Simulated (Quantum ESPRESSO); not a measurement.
# Monolayer GeS, strain +3 %: surface electronic structure, part 2 of 2

How far below the vacuum do the levels of monolayer GeS, strain +3 % lie, and where along the normal do they sit?

Quantum ESPRESSO 7.5; DFT, PBEsol, plane waves, ultrasoft GBRV pseudopotentials, scalar-relativistic.

So far: The structure; Projected DOS and spectra; Relaxation; Self-consistent run; Planar potential and vacuum level.

### 7. Bands by layer

The bands are solved at chosen points on the fixed potential, and their plane-wave coefficients give each state's share by layer.

Input file bands.in:

```
&control
  calculation = 'bands'
  prefix = 'pes'
  outdir = './tmp'
  pseudo_dir = './pp'
  verbosity = 'high'
/
&system
  ibrav = 0
  nat = 4
  ntyp = 2
  ecutwfc = 40.0
  ecutrho = 200.0
  occupations = 'smearing'
  nbnd = 28
  smearing = 'fd'
  degauss = 0.00147
/
&electrons
  conv_thr = 2.4e-08
  mixing_beta = 0.3
  electron_maxstep = 120
  mixing_mode = 'local-TF'
  diago_full_acc = .true.
/
ATOMIC_SPECIES
Ge 72.6300 ge_pbesol_v1.4.uspp.F.UPF
S 32.0600 s_pbesol_v1.4.uspp.F.UPF
CELL_PARAMETERS angstrom
 3.755380140 0.000000000 0.000000000
 0.000000000 4.427968730 0.000000000
 0.000000000 0.000000000 17.681039480
ATOMIC_POSITIONS crystal
Ge 0.750000000 0.630826220 0.571043670
S 0.250000000 0.994573780 0.559044870
S 0.750000000 0.494573780 0.440955130
Ge 0.250000000 0.130826220 0.428956330
K_POINTS crystal
48
 0.50000000 0.00000000 0.00000000 1
 0.45833333 0.00000000 0.00000000 1
 0.41666667 0.00000000 0.00000000 1
 0.37500000 0.00000000 0.00000000 1
 0.33333333 0.00000000 0.00000000 1
 0.29166667 0.00000000 0.00000000 1
 ! [... 40 more points ...]
 0.50000000 0.08333333 0.00000000 1
 0.50000000 0.04166667 0.00000000 1
```

Started as:

```console
OMP_NUM_THREADS=1 mpirun -n 4 pw.x -nk 4 -in bands.in > bands.out
```

The job ended after 36 s (4 MPI ranks of Arm Neoverse V2, shared host; 2.4 min of CPU time).

A(k,E), total over k along the path and E. Zero: valence-band maximum.

Ten even steps from '0' (0.0 eV⁻¹) to '9' (6.0 eV⁻¹), each cell a mean:
```
000138555673200000030000340000
012353111234310001400010022000
211100243100222134255554436422
221143211221028964334454123743
133313322002442001530001520032
334221222544310013100000032003
520233222232114640000000003545
122000000000120000000000000010
000000000000000000000000000000
000000000000000000000000000000
000012222200220000000000000000
013210000145104544400000000110
441122223200220000155556645454
001222232232220000000000000000
553100000001369965410000000455
001221001353431130044000045200
554224554322100013001555510345
000233223200000001400122465100
000000000000000000055532100000
000001322100000000000000000000
000011000120000000000000000000
000200000012000000000000000000
```
Columns: k along the path (Å⁻¹) from 0 to 3.09 (not evenly spaced); rows upwards: E (eV) from -6.35 to 5.70.

A(k,E), top over k along the path and E. Zero: valence-band maximum.

Values in eV⁻¹, 12 rows by 16 columns, each cell a mean:
```
0.04 0.32 0.81 0.56 0.47 0.81 0.51 0.05 0.02 0.22 0.29 0.06 0.06 0.56 0.05 0.02
0.44 0.24 0.16 0.41 0.46 0.25 0.25 0.61 0.70 0.79 0.57 0.60 0.49 0.54 1.04 0.62
0.55 0.60 0.47 0.40 0.26 0.34 0.52 0.55 0.43 0.40 0.48 0.44 0.54 0.43 0.14 0.48
0.61 0.39 0.48 0.39 0.48 0.51 0.51 0.51 0.59 0.17 0.01 0.01 0.01 0.08 0.50 0.56
0.04 0.04 0.02 0.02 0.02 0.02 0.03 0.03 0.02 0.01 0.01 0.01 0.01 0.01 0.02 0.03
0.02 0.03 0.22 0.32 0.31 0.15 0.16 0.13 0.06 0.04 0.01 0.01 0.01 0.01 0.02 0.02
0.56 0.53 0.38 0.24 0.27 0.47 0.45 0.34 0.42 0.51 0.62 0.67 0.72 0.62 0.65 0.58
0.44 0.25 0.27 0.30 0.29 0.26 0.34 0.54 0.50 0.31 0.05 0.04 0.04 0.04 0.08 0.48
0.39 0.26 0.20 0.28 0.31 0.41 0.55 0.49 0.49 0.34 0.54 0.27 0.19 0.51 0.54 0.38
0.11 0.37 0.43 0.43 0.39 0.33 0.06 0.01 0.01 0.30 0.34 0.61 0.74 0.47 0.37 0.10
0.01 0.01 0.07 0.32 0.29 0.06 0.01 0.00 0.00 0.01 0.17 0.12 0.04 0.02 0.01 0.01
0.00 0.10 0.21 0.01 0.02 0.26 0.10 0.00 0.00 0.00 0.00 0.01 0.01 0.00 0.00 0.00
```
Columns: k along the path (Å⁻¹) from 0 to 3.09 (not evenly spaced); rows upwards: E (eV) from -6.35 to 5.70.

A(k,E), middle over k along the path and E. Zero: valence-band maximum.

Ten even steps from '0' (0.00 eV⁻¹) to '9' (1.41 eV⁻¹), each cell a mean:
```
000012111221000000010000120000
001110000012100000200000011000
100000011000111022145544323211
110033211221014632224454112421
111313221002321000430001520021
223121222442210003100000032002
310221111122102330000000003533
011000000000110000000000000000
000000000000000000000000000000
000000000000000000000000000000
000012222200120000000000000000
013210000023104443200000000000
331111111100220000034444433343
000111111111210000000000000000
553000000002479965510000000466
001221001364441130044000035200
676324654432100013001444411466
000233323210000001400022466100
000000000000000000055532100000
000000111000000000000000000000
000000000110000000000000000000
000100000001000000000000000000
```
Columns: k along the path (Å⁻¹) from 0 to 3.09 (not evenly spaced); rows upwards: E (eV) from -6.35 to 5.70.

Peaks of A(k,E) at the labelled points: for each region the eleven nearest the zero at most, each over 6 % of that point's highest, and the highest may be left out; weight and spread sum the levels within three half widths or 0.3 eV, so near peaks share levels. Peaks of the spectral function, the first 40 of 84 rows:

| point | weight on | E (eV) | A (1/eV) | weight near the peak | rms spread of levels (eV) |
| --- | --- | --- | --- | --- | --- |
| X | total | -3.25 | 12.61 | 2 | 0 |
| X | total | -2.17 | 12.79 | 2 | 0 |
| X | total | -0.99 | 12.77 | 2 | 0 |
| X | total | 2.01 | 12.45 | 2 | 0 |
| X | total | 2.91 | 12.45 | 2 | 0 |
| X | total | 4.07 | 12.68 | 2 | 0 |
| X | top | -3.25 | 2.784 | 0.441 | 0 |
| X | top | -2.17 | 3.069 | 0.48 | 0 |
| X | top | -0.99 | 3.902 | 0.611 | 0 |
| X | top | 2.01 | 3.595 | 0.578 | 0 |
| X | top | 2.91 | 3.455 | 0.555 | 0 |
| X | top | 4.07 | 3.926 | 0.619 | 0 |
| X | middle | -3.25 | 3.701 | 0.587 | 0 |
| X | middle | -2.17 | 3.181 | 0.498 | 0 |
| X | middle | -0.99 | 2.436 | 0.381 | 0 |
| X | middle | 2.01 | 1.845 | 0.296 | 0 |
| X | middle | 2.91 | 1.887 | 0.303 | 0 |
| X | middle | 4.07 | 1.71 | 0.27 | 0 |
| Γ | total | -4.07 | 6.247 | 1 | 0 |
| Γ | total | -3.37 | 6.524 | 2 | 0.127 |
| Γ | total | -3.13 | 6.571 | 2 | 0.127 |
| Γ | total | -1.63 | 6.531 | 2 | 0.15 |
| Γ | total | -1.33 | 6.505 | 1 | 0 |
| Γ | total | -0.01 | 6.309 | 1 | 0 |
| Γ | total | 2.03 | 6.453 | 1 | 0 |
| Γ | total | 2.55 | 6.482 | 1 | 0 |
| Γ | total | 3.21 | 6.453 | 1 | 0 |
| Γ | total | 4.15 | 6.465 | 1 | 0 |
| Γ | total | 4.57 | 6.524 | 1 | 0 |
| Γ | top | -4.07 | 1.97 | 0.316 | 0 |
| Γ | top | -3.37 | 1.351 | 0.402 | 0.127 |
| Γ | top | -3.13 | 1.29 | 0.402 | 0.127 |
| Γ | top | -1.63 | 1.653 | 0.541 | 0.149 |
| Γ | top | -1.33 | 1.873 | 0.289 | 0 |
| Γ | top | -0.01 | 2.245 | 0.356 | 0 |
| Γ | top | 2.03 | 2.1 | 0.327 | 0 |
| Γ | top | 2.55 | 1.41 | 0.216 | 0 |
| Γ | top | 3.21 | 1.715 | 0.266 | 0 |
| Γ | top | 4.15 | 1.486 | 0.229 | 0 |
| Γ | top | 4.57 | 1.779 | 0.274 | 0 |

States with weight above 0.08 nearest the zero at X of the zone, within the window kept, -6.4 to 5.7 eV (levels that the program groups as degenerate share a row):

| E (eV) | weight, total | weight, top | weight, middle |
| --- | --- | --- | --- |
| -3.24 | 2.00 | 0.44 | 0.59 |
| -2.17 | 2.00 | 0.48 | 0.50 |
| -0.99 | 2.00 | 0.61 | 0.38 |
| 2.02 | 2.00 | 0.58 | 0.30 |
| 2.92 | 2.00 | 0.56 | 0.30 |
| 4.08 | 2.00 | 0.62 | 0.27 |

States with weight above 0.08 nearest the zero at Γ of the zone, within the window kept, -6.4 to 5.7 eV (levels that the program groups as degenerate share a row):

| E (eV) | weight, total | weight, top | weight, middle |
| --- | --- | --- | --- |
| -4.08 | 1.00 | 0.32 | 0.25 |
| -3.37 | 1.00 | 0.21 | 0.27 |
| -3.12 | 1.00 | 0.20 | 0.24 |
| -1.63 | 1.00 | 0.25 | 0.12 |
| -1.33 | 1.00 | 0.29 | 0.11 |
| 0.00 | 1.00 | 0.36 | 0.22 |
| 2.03 | 1.00 | 0.33 | 0.14 |
| 2.55 | 1.00 | 0.22 | 0.25 |
| 3.21 | 1.00 | 0.27 | 0.17 |
| 4.16 | 1.00 | 0.23 | 0.23 |

States with weight above 0.08 nearest the zero at Y of the zone, within the window kept, -6.4 to 5.7 eV (levels that the program groups as degenerate share a row):

| E (eV) | weight, total | weight, top | weight, middle |
| --- | --- | --- | --- |
| -2.41 | 2.00 | 0.61 | 0.57 |
| -2.19 | 2.00 | 0.42 | 0.39 |
| -0.57 | 2.00 | 0.47 | 0.47 |
| 2.12 | 2.00 | 0.61 | 0.23 |
| 3.62 | 2.00 | 0.55 | 0.30 |
| 3.97 | 2.00 | 0.63 | 0.28 |

States with weight above 0.08 nearest the zero at S of the zone, within the window kept, -6.4 to 5.7 eV (levels that the program groups as degenerate share a row):

| E (eV) | weight, total | weight, top | weight, middle |
| --- | --- | --- | --- |
| -4.21 | 2.00 | 0.47 | 0.47 |
| -3.54 | 2.00 | 0.54 | 0.37 |
| -1.08 | 2.00 | 0.69 | 0.36 |
| 3.64 | 2.00 | 0.59 | 0.44 |
| 4.61 | 2.00 | 0.49 | 0.41 |

### 8. Results

| Quantity | Value |
| --- | --- |
| ionisation potential | 5.16 eV |
| electron affinity (Kohn–Sham) | 3.38 eV |

In words: The valence top of monolayer GeS, strain +3 % lies 5.16 eV below the vacuum and the lowest empty level 3.38 eV. The gap on the path is indirect, from Γ to a point between X and Γ. The scalar-relativistic gap is 0.73 eV wider than in the crystal as given, the usual direction, since the bands that disperse along the stacking narrow in few sheets; relaxation of the sheet may add to it. At 21.2 eV the valence spectrum has its highest listed peaks within 10.8 eV at 0.9 eV (S 3p), 2.3 eV (S 3p), 3.5 eV (S 3p) and 7.7 eV (S 3p). At 1486.7 eV the valence spectrum has its highest listed peaks within 13 eV at 0.9 eV (mixed, S 3p leading), 2.4 eV (S 3p), 3.5 eV (S 3p), 7.7 eV (Ge 4s) and 12.4 eV (S 3s). The shell named is the one with most of the intensity, cross sections included, not always the one with most states there. In the main run, from 1486.7 eV towards hard X-rays the Ge 4s share grows by 24 points, as its cross section falls more slowly with photon energy than those of the shells it gains on. The strain counts from the parent's lattice, not from this functional's own. Semilocal functionals put filled localised shells such as Ge 3d too near the top of the filled states. The affinity uses the Kohn–Sham gap, which is too small, so the true affinity is lower and the true ionisation potential usually higher.

[Logs are printed without paths, hosts, clocks, repeated set-up lines and the standing remarks that a program may print on its own settings, such as how far it seeks lower states.]

[Hosts, paths, dates, database ids (printed as entryN), source tags and the programs' standing remarks are cut or masked in the printed files.]

[Maps of the electrostatic potential energy from the unnamed code leave out the sawtooth potential of an applied field or a dipole correction, so their vacuum need not be flat; work functions include it.]
